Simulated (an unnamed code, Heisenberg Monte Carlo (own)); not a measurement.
# MnS: the spin model worked by hand

The couplings of MnS come from one DFT run. What ordering temperature do they give in mean field, and can the program's values be reproduced by hand?

Main program and level: unnamed code; PBEsol with U = 4 eV on Mn d; plane-wave spin-polarised DFT, collinear, PAW, exchange couplings from one run's states; PAW set soft_1.

In doubt: warnings of the run leave room for a lower electronic state (unnamed code), so energies may not be the lowest and differences between runs may mislead; couplings from runs with rigid moments are approximate, which bears on exchange couplings and what follows from them.

## Step 1: The structure

The structure is trigonal, space group R-3m (No. 166). The conventional cell has a = 3.660 Å, b = 3.660 Å, c = 8.913 Å, α = 90.00°, β = 90.00°, γ = 120.00°. Nearest to Mn lie 6 S at 2.58 Å. Nearest to S lie 6 Mn at 2.58 Å. Farther neighbours and most contacts between anions are not listed.

## Step 2: What the run gave

Contents of input.yaml:

```yaml
crystal:
  lattice:
    - [1.8299960137, 1.0565486912, 5.9418405555]
    - [-1.8299960137, 1.0565486912, 5.9418405555]
    - [0.0, -2.1130973823, 5.9418405555]
  atoms:
    - { symbol: Mn, position: [0.0, 0.0, 0.0], spin: 4.4 }
    - { symbol: Mn, position: [0.5, 0.5, 0.5], spin: -4.4 }
    - { symbol: S, position: [0.74999955, 0.74999955, 0.74999955] }
    - { symbol: S, position: [0.25000045, 0.25000045, 0.25000045] }
magnetization:
  spin_polarized: true
kpoints:
  mp_grid: { grid: [10, 10, 10] }
  band_path:
    path:
      - [0.0, 0.0, 0.0]
      - [0.5, 0.5, 0.5]
      - [0.812254538, 0.187745462, 0.5]
      - [0.5, -0.187745462, 0.187745462]
      - [0.5, 0.0, 0.0]
      - [0.0, 0.0, 0.0]
      - [0.343872731, -0.343872731, 0.0]
    npoints: 11
hamiltonian:
  xc: pbesol
  hubbard:
    sites: [{ species: Mn, l: d, u_eff: 4.0, starting_ns: occupation_matrices }]
    projectors: ortho-atomic
  pseudopotentials: { kind: paw, paw: { folder: soft_1 }, xc_functional: pbe }
scf:
  occupations: { method: fermi_dirac, width: 0.05 }
  lower_state_search: "off"
output:
  write_bands: true
  eigenstates:
    nscf_kmesh: { grid: [10, 10, 10] }
    top_band: c42
    exchange_couplings: { magnetic: [{ species: Mn }] }
checkpoint:
  read: ground.run
```

On the command line:

```
> dft run input.yaml --threads 4 --pin off --max-ram 8192MiB --backend cpu --events-out ev --progress --plain --runs-dir out
```

Numbers of over 12 decimals in the logs are rounded to 6 here.

The log of the run:

```text
[...]
k-point 1 ↑: bands = [... 17 lower, 8.5566, 8.6481, 8.9950, 9.2789, 12.8510, 12.9940, 13.0867, 13.4271, ... 6 higher]
  k-point 2 ↑: bands = [... 17 lower, 7.6684, 8.2937, 8.9893, 9.1837, 12.7404, 12.8380, 13.3281, 13.4755, ... 6 higher]
  k-point 115 ↓: bands = [... 17 lower, 8.1013, 8.1013, 9.7949, 9.7949, 12.6499, 12.8378, 12.8378, 13.5595, ... 6 higher]
Occupation matrices written to <dir>
[key lines of the parts left out:]
SCF converged after 12 iterations
Magnetization: 0.0000 μB (21.0000 up, 21.0000 down)
Free energy (F): -9507.372686 eV
Fermi energy:    10.876967 eV
```

Elapsed: 7.5 min, on 4 threads of Intel Xeon 6975P-C (Granite Rapids), shared host; peak memory 2.1 GiB; 29 min of CPU time.

This run about the antiferromagnetic state, at constrained moments, gave the couplings below. The convention is E = −Σ J_ij e_i·e_j over ordered pairs of unit vectors, so every pair counts twice and J > 0 favours parallel moments. The Mn atoms that carry the moments see the same couplings, so one of them stands for all; s is +1 for neighbours whose moment is parallel in this state and −1 for opposed ones.

```
distance (Å)  neighbours z   s  J (meV)
        3.65             6  -1   -0.769
        3.66             6  +1   -0.746
        5.17             6  -1    -2.92
        6.31             6  +1  -0.0981
        6.33            12  -1   -0.132
        6.34             6  +1   -0.109
        7.29             6  +1   -0.274
        7.32             6  +1   -0.252
        8.16            12  +1   -0.094
        8.18            12  -1     -0.1
        8.91             2  -1  -0.0266
        8.96             6  -1  -0.0244
```

Shells beyond 8.96 Å are left out: from this cut on the running sum stays, over the next shells, within 2.5 % of the sum out to 11.5 Å, so closeness to the program's value is partly built in; the exercise shows the formula.

## Step 3: Mean-field temperature

Replace the neighbours of one spin by their thermal mean, ⟨e_j⟩ = s_j m ẑ. Since each pair enters the energy twice, the spin feels E = −h e_z with h = 2 J₀ m and J₀ = Σ z s J. A classical unit vector in this field has m = L(h/k_BT), and the Langevin function starts as L(x) ≈ x/3. A solution with m ≠ 0 first appears where 2 J₀/(3 k_BT) = 1.

| distance (Å) | z × s × J | term (meV) | running J₀ (meV) | 2 J₀/3k_B (K) |
| --- | --- | --- | --- | --- |
| 3.65 | 6 × (-1) × (-0.769) | 4.61 | 4.61 | 35.7 |
| 3.66 | 6 × (+1) × (-0.746) | -4.48 | 0.138 | 1.07 |
| 5.17 | 6 × (-1) × (-2.92) | 17.5 | 17.7 | 137 |
| 6.31 | 6 × (+1) × (-0.0981) | -0.589 | 17.1 | 132 |
| 6.33 | 12 × (-1) × (-0.132) | 1.58 | 18.7 | 144 |
| 6.34 | 6 × (+1) × (-0.109) | -0.654 | 18.0 | 139 |
| 7.29 | 6 × (+1) × (-0.274) | -1.64 | 16.4 | 127 |
| 7.32 | 6 × (+1) × (-0.252) | -1.51 | 14.8 | 115 |
| 8.16 | 12 × (+1) × (-0.094) | -1.13 | 13.7 | 106 |
| 8.18 | 12 × (-1) × (-0.1) | 1.20 | 14.9 | 115 |
| 8.91 | 2 × (-1) × (-0.0266) | 0.0532 | 15.0 | 116 |
| 8.96 | 6 × (-1) × (-0.0244) | 0.146 | 15.1 | 117 |

With k_B = 0.08617 meV/K: T = 2 × 15.12 / (3 × 0.08617) = 117 K. The program, summing all shells, gives 119 K.

## Step 4: Energies of other orders

The energy of a collinear order is −Σ z s J a spin, with the signs s of that order. Summed by program over every pair out to 11.5 Å, against the free energies of self-consistent runs at a smearing of 0.05 eV (meV a magnetic atom, above «antiferro +−»; q in fractions of the reciprocal vectors of the smallest cell):

| typed order | from the couplings | self-consistent | largest moment (μB) |
| --- | --- | --- | --- |
| antiferro q=(0,1/2,1/2) +−−+ | 0.835 | 0.742 | 4.38 |
| antiferro q=(0,0,1/2) +−+− | 14.3 | 16.8 | 4.41 |
| antiferro q=(0,1/2,1/2) +−+− | 31.4 | 42.9 | 4.44 |
| ferro ++ | 50.5 | 64.1 | 4.47 |

## Step 5: Summary of results

| Item | Value |
| --- | --- |
| J₀ from the table | 15.1 meV |
| mean-field temperature by hand | 117 K |
| mean-field temperature of the program | 119 K |

In words: The table gives J₀ = 15.1 meV and a mean-field temperature of 117 K, 2.0 % from the program's value. Summed by distance, the neighbours at 5.17 Å support the order most, with 17.5 meV. The negative terms, 6 of 12, work against the order and lower J₀ by 10.0 meV together. The couplings miss the energies of the other orders by up to 27 %; leaving out the last 1 Å of pairs moves the sums by up to 0.353 meV. Fluctuations lower the estimate: 82.2 K by Tyablikov, 74.5 K by Monte Carlo (own code), smoothed heat-capacity peak and 81.7 K by its susceptibility peak, against 119 K in mean field.

What this leaves open: In sibling runs with other settings (the kind of rotation, the Hubbard U and strain; 12 of 12 at rigid moments) the mean-field temperature, where this order stays the lowest by its couplings, runs from 65.8 to 357 K. This exercise is set only for crystals whose listed pairs give the program's mean-field value within 4 %, so that agreement is no test of the method. Temperatures are for classical spins of fixed length. The cell is a computed entry of a database, at its computed volume; whether it is the phase that this substance takes at low temperature was not checked, so the results belong to this structure alone. The program's own search for lower states was off in the run that this rests on.

[Logs and program files are shortened in this print: banners, set-up blocks, solver, clock and traceback lines can be left out without a mark of their own.]

[Logs are printed without paths, hosts, clocks, repeated set-up lines and the standing remarks that a program may print on its own settings, such as how far it seeks lower states.]

[Hosts, paths, dates, database ids (printed as entryN), source tags and the programs' standing remarks are cut or masked in the printed files.]

[Where a cell is said to come from a database of computed structures, the database is the Materials Project.]
